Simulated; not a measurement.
**V_Cd-V_Se (−2) in a 72-atom cell of CdSe (P6_3mc)**

Aim: the structure, spin and electronic states of V_Cd-V_Se in CdSe (P6_3mc) with charge −2. The model is a cell of 72 host atoms with 1 Cd and 1 Se taken out.

Method: plane-wave PAW DFT, r2SCAN and PBEsol; relaxation and single points of a defect supercell at fixed charge in a uniform background.

**1. Starting point**

The cell holds 70 atoms: 35 Cd and 35 Se. Its edges and angles: a = 13.023 Å, b = 13.023 Å, c = 14.159 Å, α = 90.0°, β = 90.0°, γ = 120.0°. It derives from CdSe (space group P6_3mc). Nearest the centre at fractional (0.500, 0.667, 0.469): Cd41 at 3.34 Å, Se38 at 3.34 Å, Cd67 at 3.34 Å, Se12 at 3.34 Å, Cd43 at 3.34 Å, Se36 at 3.34 Å, Cd44 at 4.17 Å, Se35 at 4.17 Å. The cell carries charge −2.

Screening for the image-charge correction: ε∞ = (8.02, 8.02, 8.09), ε0 = (11.43, 11.43, 12.09), computed on the host (DFPT, PBEsol, on the r2SCAN cell), and a cell off the functional's own equilibrium shifts the ionic part.

The cell's shortest repeat is 13.0 Å.

**2. Relaxing the atoms, r2SCAN**

Random displacements of about 0.05 Å break the site symmetry at the start, so that the relaxation can reach a distorted minimum if there is one. Forces are taken at one point at (¼, ¼, ¼). The cell holds 2 electrons more than the neutral one, with a uniform background that keeps it neutral on the whole.

qm2.relax/input.yaml

```yaml
crystal:
  lattice:
    - [13.02269516, 0.0, 0.0]
    - [-6.51134758, 11.27798483, 0.0]
    - [0.0, 0.0, 14.15932694]
  atoms:
    - { symbol: Cd, position: [0.11111111, 0.22222222, 2.861e-05] }
    - { symbol: Cd, position: [0.22222222, 0.11111111, 0.25002861] }
    - { symbol: Se, position: [0.11111111, 0.22222222, 0.18797139] }
    - { symbol: Se, position: [0.22222222, 0.11111111, 0.43797139] }
    - { symbol: Cd, position: [0.11111111, 0.22222222, 0.50002861] }
    - { symbol: Cd, position: [0.22222222, 0.11111111, 0.75002861] }
    - { symbol: Se, position: [0.11111111, 0.22222222, 0.68797139] }
    - { symbol: Se, position: [0.22222222, 0.11111111, 0.93797139] }
    - { symbol: Cd, position: [0.11111111, 0.55555556, 2.861e-05] }
    - { symbol: Cd, position: [0.22222222, 0.44444444, 0.25002861] }
    - { symbol: Se, position: [0.11111111, 0.55555556, 0.18797139] }
    - { symbol: Se, position: [0.22222222, 0.44444444, 0.43797139] }
    - { symbol: Cd, position: [0.11111111, 0.55555556, 0.50002861] }
    - { symbol: Cd, position: [0.22222222, 0.44444444, 0.75002861] }
    - { symbol: Se, position: [0.11111111, 0.55555556, 0.68797139] }
    - { symbol: Se, position: [0.22222222, 0.44444444, 0.93797139] }
    - { symbol: Cd, position: [0.11111111, 0.88888889, 2.861e-05] }
    - { symbol: Cd, position: [0.22222222, 0.77777778, 0.25002861] }
    - { symbol: Se, position: [0.11111111, 0.88888889, 0.18797139] }
    - { symbol: Se, position: [0.22222222, 0.77777778, 0.43797139] }
    - { symbol: Cd, position: [0.11111111, 0.88888889, 0.50002861] }
    - { symbol: Cd, position: [0.22222222, 0.77777778, 0.75002861] }
    - { symbol: Se, position: [0.11111111, 0.88888889, 0.68797139] }
    - { symbol: Se, position: [0.22222222, 0.77777778, 0.93797139] }
    - { symbol: Cd, position: [0.44444444, 0.22222222, 2.861e-05] }
    - { symbol: Cd, position: [0.55555556, 0.11111111, 0.25002861] }
    - { symbol: Se, position: [0.44444444, 0.22222222, 0.18797139] }
    - { symbol: Se, position: [0.55555556, 0.11111111, 0.43797139] }
    - { symbol: Cd, position: [0.44444444, 0.22222222, 0.50002861] }
    - { symbol: Cd, position: [0.55555556, 0.11111111, 0.75002861] }
    - { symbol: Se, position: [0.44444444, 0.22222222, 0.68797139] }
    - { symbol: Se, position: [0.55555556, 0.11111111, 0.93797139] }
    - { symbol: Cd, position: [0.44444444, 0.55555556, 2.861e-05] }
    - { symbol: Cd, position: [0.55555556, 0.44444444, 0.25002861] }
    - { symbol: Se, position: [0.44444444, 0.55555556, 0.18797139] }
    - { symbol: Se, position: [0.55555556, 0.44444444, 0.43797139] }
    - { symbol: Cd, position: [0.55555556, 0.44444444, 0.75002861] }
    - { symbol: Se, position: [0.44444444, 0.55555556, 0.68797139] }
    - { symbol: Se, position: [0.55555556, 0.44444444, 0.93797139] }
    - { symbol: Cd, position: [0.44444444, 0.88888889, 2.861e-05] }
    - { symbol: Cd, position: [0.55555556, 0.77777778, 0.25002861] }
    - { symbol: Se, position: [0.44444444, 0.88888889, 0.18797139] }
    - { symbol: Cd, position: [0.44444444, 0.88888889, 0.50002861] }
    - { symbol: Cd, position: [0.55555556, 0.77777778, 0.75002861] }
    - { symbol: Se, position: [0.44444444, 0.88888889, 0.68797139] }
    - { symbol: Se, position: [0.55555556, 0.77777778, 0.93797139] }
    - { symbol: Cd, position: [0.77777778, 0.22222222, 2.861e-05] }
    - { symbol: Cd, position: [0.88888889, 0.11111111, 0.25002861] }
    - { symbol: Se, position: [0.77777778, 0.22222222, 0.18797139] }
    - { symbol: Se, position: [0.88888889, 0.11111111, 0.43797139] }
    - { symbol: Cd, position: [0.77777778, 0.22222222, 0.50002861] }
    - { symbol: Cd, position: [0.88888889, 0.11111111, 0.75002861] }
    - { symbol: Se, position: [0.77777778, 0.22222222, 0.68797139] }
    - { symbol: Se, position: [0.88888889, 0.11111111, 0.93797139] }
    - { symbol: Cd, position: [0.77777778, 0.55555556, 2.861e-05] }
    - { symbol: Cd, position: [0.88888889, 0.44444444, 0.25002861] }
    - { symbol: Se, position: [0.77777778, 0.55555556, 0.18797139] }
    - { symbol: Se, position: [0.88888889, 0.44444444, 0.43797139] }
    - { symbol: Cd, position: [0.77777778, 0.55555556, 0.50002861] }
    - { symbol: Cd, position: [0.88888889, 0.44444444, 0.75002861] }
    - { symbol: Se, position: [0.77777778, 0.55555556, 0.68797139] }
    - { symbol: Se, position: [0.88888889, 0.44444444, 0.93797139] }
    - { symbol: Cd, position: [0.77777778, 0.88888889, 2.861e-05] }
    - { symbol: Cd, position: [0.88888889, 0.77777778, 0.25002861] }
    - { symbol: Se, position: [0.77777778, 0.88888889, 0.18797139] }
    - { symbol: Se, position: [0.88888889, 0.77777778, 0.43797139] }
    - { symbol: Cd, position: [0.77777778, 0.88888889, 0.50002861] }
    - { symbol: Cd, position: [0.88888889, 0.77777778, 0.75002861] }
    - { symbol: Se, position: [0.77777778, 0.88888889, 0.68797139] }
    - { symbol: Se, position: [0.88888889, 0.77777778, 0.93797139] }
  host:
    repeats: [3, 3, 2]
    atoms:
      - { symbol: Cd, position: [0.33333333, 0.66666667, 5.722e-05] }
      - { symbol: Cd, position: [0.66666667, 0.33333333, 0.50005722] }
      - { symbol: Se, position: [0.33333333, 0.66666667, 0.37594278] }
      - { symbol: Se, position: [0.66666667, 0.33333333, 0.87594278] }
total_charge: -2
basis:
  ecutwfc: 500
  xc_grid: 2
hamiltonian:
  xc: r2scan
  pseudopotentials: { kind: paw, paw: { folder: soft_1 } }
kpoints:
  mp_grid: { grid: [1, 1, 1], shift: [0.25, 0.25, 0.25] }
scf:
  occupations: { method: fixed }
  max_iter: 80
output:
  forces: true
  charged_corrections:
    epsilon: [8.02, 8.02, 8.09]
    static_epsilon: [11.43, 11.43, 12.09]
    defect_position: [0.5, 0.666667, 0.469]
relax:
  f_tol: 0.02
  max_steps: 80
  random_displacement: { amplitude: 0.05, seed: 7175 }
checkpoint:
  write: "../qm2.relax.run"
  compress: false
  write_wavefunctions: true
  write_every: 100000
```

Command:

```console
> dft run input.yaml --threads 32 --pin off --max-ram 56524MiB --backend cuda --events-out ev --progress --plain --runs-dir out --max-vram 78GiB
```

Numbers of over 12 decimals in the logs are rounded to 6 here.

What it wrote:

```text
[... repeated set-up lines and file paths are left out, and long positions are rounded to six places ...]
Engine: dft, aarch64-unknown-linux-gnu
Pseudopotentials: kind: paw
Pseudopotential: Cd, paw, valence charge 20, recommended cutoff 500 eV (meta_gga), soft_1/Cd.paw
Pseudopotential: Se, paw, valence charge 16, recommended cutoff 500 eV (meta_gga), soft_1/Se.paw
Functional definition: r2SCAN
  parameter k0 = 0.174
  parameter k1 = 0.065
  parameter a1 = 4.9479
  exchange = r2scan_x(k0 = k0, k1 = k1, a1 = a1)
  correlation = r2scan_c
[...]
Crystal: 70 atoms, lattice volume = 2079.577 Å³
Basis set: ecut = 500 eV, 52785 PW (Γ), exchange–correlation on 192×192×216 points (8 copies of the dense FFT grid, shifted against one another)
Bands: 758, of which v1, the nominal top of the filled ones, is band 631 counted from 1 (630 counted from 0)
Symmetry: 1 space group operations
k-points: 1
Non-local potential: Cd, projectors of the file, l = 0: 3, l = 1: 2, l = 2: 2, l = 3: 1
Non-local potential: Se, projectors of the file, l = 0: 2, l = 1: 2, l = 2: 3, l = 3: 1
PAW form: soft (Blöchl's): semilocal exchange-correlation on the pseudo side does not see the compensation charge
PAW frozen core: Cd, regenerated for the run's functional (the file was generated under x = pbe(κ = 0.804, μ = 0.219515), c = pbe(β = 0.066725))
PAW frozen core: Se, regenerated for the run's functional (the file was generated under x = pbe(κ = 0.804, μ = 0.219515), c = pbe(β = 0.066725))
PAW one-centre angular grid: Cd, 590 points (default); XC on 160 Gauss nodes
PAW one-centre angular grid: Se, 590 points (default); XC on 160 Gauss nodes
Initial density: superposition of atomic densities (chi_scale 0.1, normalization cell, long waves kept (reshape's long-wave potential 0.19 eV rms))
Initial wavefunctions: pseudopotential atomic-orbital guess
[...]
Functional: x = r2scan, c = r2scan; τ floored in thin density (d = 2e-4 eV/Å³)
SCF iter   1: F=—  HF=-481171.181142 eV  |F-HF|=—  |Δ(HF+E_count)|=         —  Δρ=4.86e-2  dr2=4.71e1  dr2_τ=1.10e-1  ethr=3.10e-3  ⟨swp⟩=4.0  Hψ=2102  notcnv=0  defer=125
preconditioner: auto → Resta (q_TF=auto, 2.510 Å⁻¹)  ε∞=3.5  [insulator: Δε(μ)=0.903 eV  Ē_g=12.980 eV  n_scr=562 (ndim 8)  ℏωp=20.5 eV  f_vac=0.186  ε∞_Penn≈3.5]
SCF iter   2: F=—  HF=-481159.212704 eV  |F-HF|=—  |Δ(HF+E_count)|=    1.20e1  Δρ=2.07e-2  dr2=6.04e0  dr2_τ=4.11e-1  ethr=3.10e-3  ⟨swp⟩=3.0  Hψ=1128  notcnv=0  defer=125
[...]
SCF iter   9: F=-481158.229703 eV  HF=-481158.229704 eV  |F-HF|=4.65e-7  |Δ(HF+E_count)|=   3.67e-6  Δρ=6.90e-6  dr2=2.86e-6  dr2_τ=5.54e-8  ethr=7.92e-10  ⟨swp⟩=4.0  Hψ=2006  notcnv=0
SCF 1 converged in 9 iterations: F = -481158.229703 eV  dr2 = 2.86e-6
  greatest PAW one-centre occupation: 1.002 electrons in one spin orbital (limit 2), on the Cd atom at site 40 (counted from 0), in its partial waves of l = 0
relax step   1: F+E_penalty+E_count = -481158.22970321 eV  Δ(F+E_penalty+E_count) = +0.000e0 eV  max|allowed force component| = 9.782e-1 eV/Å  Δτ_max = 0.0000 Å  (9 SCF iters, dr2 threshold 1.00e-5 eV, accepted)
[...]
iter 1 solved again at ethr=1.12e-4 eV; its pass at ethr=3.10e-3 eV (dr2=1.41e0 eV) is discarded
SCF iter   1: F=—  HF=-481152.486022 eV  |F-HF|=—  |Δ(HF+E_count)|=         —  Δρ=9.27e-3  dr2=1.44e0  dr2_τ=2.40e1  ethr=1.12e-4  ⟨swp⟩=1.0  Hψ=2720  notcnv=0  defer=124
SCF iter   2: F=—  HF=-481159.468405 eV  |F-HF|=—  |Δ(HF+E_count)|=    6.98e0  Δρ=3.56e-3  dr2=1.29e-1  dr2_τ=1.98e-2  ethr=1.12e-4  ⟨swp⟩=5.0  Hψ=1272  notcnv=0  defer=125
[...]
SCF iter   7: F=-481159.513009 eV  HF=-481159.513015 eV  |F-HF|=6.00e-6  |Δ(HF+E_count)|=   3.26e-5  Δρ=2.98e-5  dr2=1.63e-5  dr2_τ=6.06e-7  ethr=4.74e-9  ⟨swp⟩=2.0  Hψ=2532  notcnv=0
SCF 2 converged in 7 iterations: F = -481159.513009 eV  dr2 = 1.63e-5
relax step   2: F+E_penalty+E_count = -481159.51300897 eV  Δ(F+E_penalty+E_count) = -1.283e0 eV  max|allowed force component| = 6.526e-1 eV/Å  Δτ_max = 0.1949 Å  (7 SCF iters, dr2 threshold 5.98e-5 eV, accepted)
[...]
SCF 3 converged in 7 iterations: F = -481159.958745 eV  dr2 = 4.41e-6
[...]
SCF 4 converged in 6 iterations: F = -481160.247670 eV  dr2 = 3.29e-5
[...]
SCF 5 converged in 7 iterations: F = -481160.339202 eV  dr2 = 9.66e-6
[...]
SCF 6 converged in 7 iterations: F = -481160.360702 eV  dr2 = 3.04e-6
[...]
SCF 7 converged in 6 iterations: F = -481160.371979 eV  dr2 = 8.88e-6
[...]
SCF 8 converged in 8 iterations: F = -481160.372312 eV  dr2 = 8.61e-9
[...]
SCF 9 converged in 2 iterations: F = -481160.372312 eV  dr2 = 2.76e-9
[...]
- { symbol: Cd, position: [0.233529, 0.447653, 0.748856] }
    - { symbol: Se, position: [0.111465, 0.551988, 0.687561] }
    - { symbol: Se, position: [0.227320, 0.447600, 0.940543] }
    - { symbol: Cd, position: [0.109266, 0.887273, -0.002194] }
    - { symbol: Cd, position: [0.224932, 0.778405, 0.253941] }
    - { symbol: Se, position: [0.110219, 0.887125, 0.187884] }
    - { symbol: Se, position: [0.235918, 0.780937, 0.441637] }
    - { symbol: Cd, position: [0.107851, 0.884400, 0.496852] }
    - { symbol: Cd, position: [0.228469, 0.776654, 0.742064] }
    - { symbol: Se, position: [0.108602, 0.884374, 0.686871] }
    - { symbol: Se, position: [0.225856, 0.780484, 0.934485] }
    - { symbol: Cd, position: [0.444735, 0.223835, -0.001498] }
    - { symbol: Cd, position: [0.556331, 0.115006, 0.251265] }
    - { symbol: Se, position: [0.445791, 0.226912, 0.187511] }
    - { symbol: Se, position: [0.554521, 0.107328, 0.438974] }
    - { symbol: Cd, position: [0.447677, 0.228655, 0.497247] }
    - { symbol: Cd, position: [0.552976, 0.102791, 0.743369] }
    - { symbol: Se, position: [0.445247, 0.221073, 0.688583] }
    - { symbol: Se, position: [0.553496, 0.108876, 0.935400] }
    - { symbol: Cd, position: [0.446208, 0.561507, 0.016540] }
    - { symbol: Cd, position: [0.555148, 0.448058, 0.260744] }
    - { symbol: Se, position: [0.454995, 0.576126, 0.204592] }
    - { symbol: Se, position: [0.544892, 0.449608, 0.444458] }
    - { symbol: Cd, position: [0.547694, 0.447877, 0.748930] }
    - { symbol: Se, position: [0.443584, 0.554181, 0.673939] }
    - { symbol: Se, position: [0.552166, 0.447735, 0.940598] }
    - { symbol: Cd, position: [0.445583, 0.889241, 0.006839] }
    - { symbol: Cd, position: [0.564177, 0.795379, 0.301845] }
    - { symbol: Se, position: [0.450274, 0.889018, 0.195686] }
    - { symbol: Cd, position: [0.478474, 0.874277, 0.478404] }
    - { symbol: Cd, position: [0.548176, 0.763467, 0.751038] }
    - { symbol: Se, position: [0.449255, 0.883393, 0.674348] }
    - { symbol: Se, position: [0.554776, 0.777945, 0.939951] }
    - { symbol: Cd, position: [0.776634, 0.222045, -0.002204] }
    - { symbol: Cd, position: [0.892815, 0.113930, 0.251907] }
    - { symbol: Se, position: [0.779305, 0.224116, 0.186721] }
    - { symbol: Se, position: [0.884068, 0.106442, 0.439351] }
    - { symbol: Cd, position: [0.779365, 0.226877, 0.495086] }
    - { symbol: Cd, position: [0.883294, 0.101729, 0.743256] }
    - { symbol: Se, position: [0.777880, 0.222045, 0.686078] }
    - { symbol: Se, position: [0.886793, 0.108431, 0.935426] }
    - { symbol: Cd, position: [0.775894, 0.557853, -0.000996] }
    - { symbol: Cd, position: [0.891460, 0.447768, 0.249251] }
    - { symbol: Se, position: [0.776390, 0.556347, 0.187799] }
    - { symbol: Se, position: [0.891825, 0.451143, 0.437990] }
    - { symbol: Cd, position: [0.765549, 0.551108, 0.496166] }
    - { symbol: Cd, position: [0.889696, 0.445093, 0.748712] }
    - { symbol: Se, position: [0.773481, 0.551617, 0.687938] }
    - { symbol: Se, position: [0.889280, 0.446429, 0.938259] }
    - { symbol: Cd, position: [0.774408, 0.889060, 0.007386] }
    - { symbol: Cd, position: [0.887566, 0.777858, 0.253892] }
    - { symbol: Se, position: [0.771229, 0.887702, 0.196254] }
    - { symbol: Se, position: [0.877322, 0.779997, 0.441424] }
    - { symbol: Cd, position: [0.725698, 0.872610, 0.478410] }
    - { symbol: Cd, position: [0.881633, 0.776504, 0.742273] }
    - { symbol: Se, position: [0.766212, 0.882499, 0.674212] }
    - { symbol: Se, position: [0.886436, 0.780631, 0.934774] }
```

Run time: 18 s. Hardware: 1 × NVIDIA GB200 with 32 threads of Arm Neoverse V2, shared host; peak memory 3.8 GiB.

Step by step:

| step | energy less that of the first step (eV) | largest force component (eV/Å) |
| --- | --- | --- |
| 1 | 0.0000 | 0.9782 |
| 2 | -1.2833 | 0.6526 |
| 3 | -1.7290 | 0.4986 |
| 4 | -2.0180 | 0.2428 |
| 5 | -2.1095 | 0.2204 |
| 6 | -2.1310 | 0.1604 |
| 7 | -2.1423 | 0.0284 |
| 8 | -2.1426 | 0.0135 |

The atoms that moved most (Å, from the sites as typed, ahead of the random displacement, the mean shift of all atoms taken out):

| atom | dx | dy | dz | length |
| --- | --- | --- | --- | --- |
| Cd41 | 0.002 | 0.197 | 0.732 | 0.758 |
| Cd67 | -0.568 | -0.185 | -0.308 | 0.672 |
| Cd43 | 0.542 | -0.166 | -0.308 | 0.646 |
| Se35 | 0.008 | 0.230 | 0.233 | 0.328 |
| Cd33 | -0.012 | 0.065 | 0.232 | 0.241 |
| Se69 | -0.105 | -0.074 | -0.197 | 0.235 |
| Se45 | 0.103 | -0.064 | -0.195 | 0.229 |
| Se38 | 0.002 | -0.017 | -0.201 | 0.201 |

The largest force component ends at 0.0135 eV/Å, within the tolerance of 0.02 eV/Å. The energy fell by 2.14 eV, counted from the randomly displaced start.

The atoms nearest to the centre after the run:

```
atom  distance (Å)
Cd41         2.776
Cd67         2.823
Cd43         2.857
Se38         3.167
Se36         3.179
Se12         3.205
Se35         3.881
Cd44         4.140
```

(Continued in part 2 of 2.)

[Logs are printed without paths, hosts, clocks, repeated set-up lines and the standing remarks that a program may print on its own settings, such as how far it seeks lower states.]

[Hosts, paths, dates, database ids (printed as entryN), source tags and the programs' standing remarks are cut or masked in the printed files.]

[A defect's name tells the site on which it was built; relaxed atoms can leave that site.]

[For some hosts the program warned that the k-mesh of the response run may be too coarse for force constants and the static dielectric constant; such warnings are not shown here.]
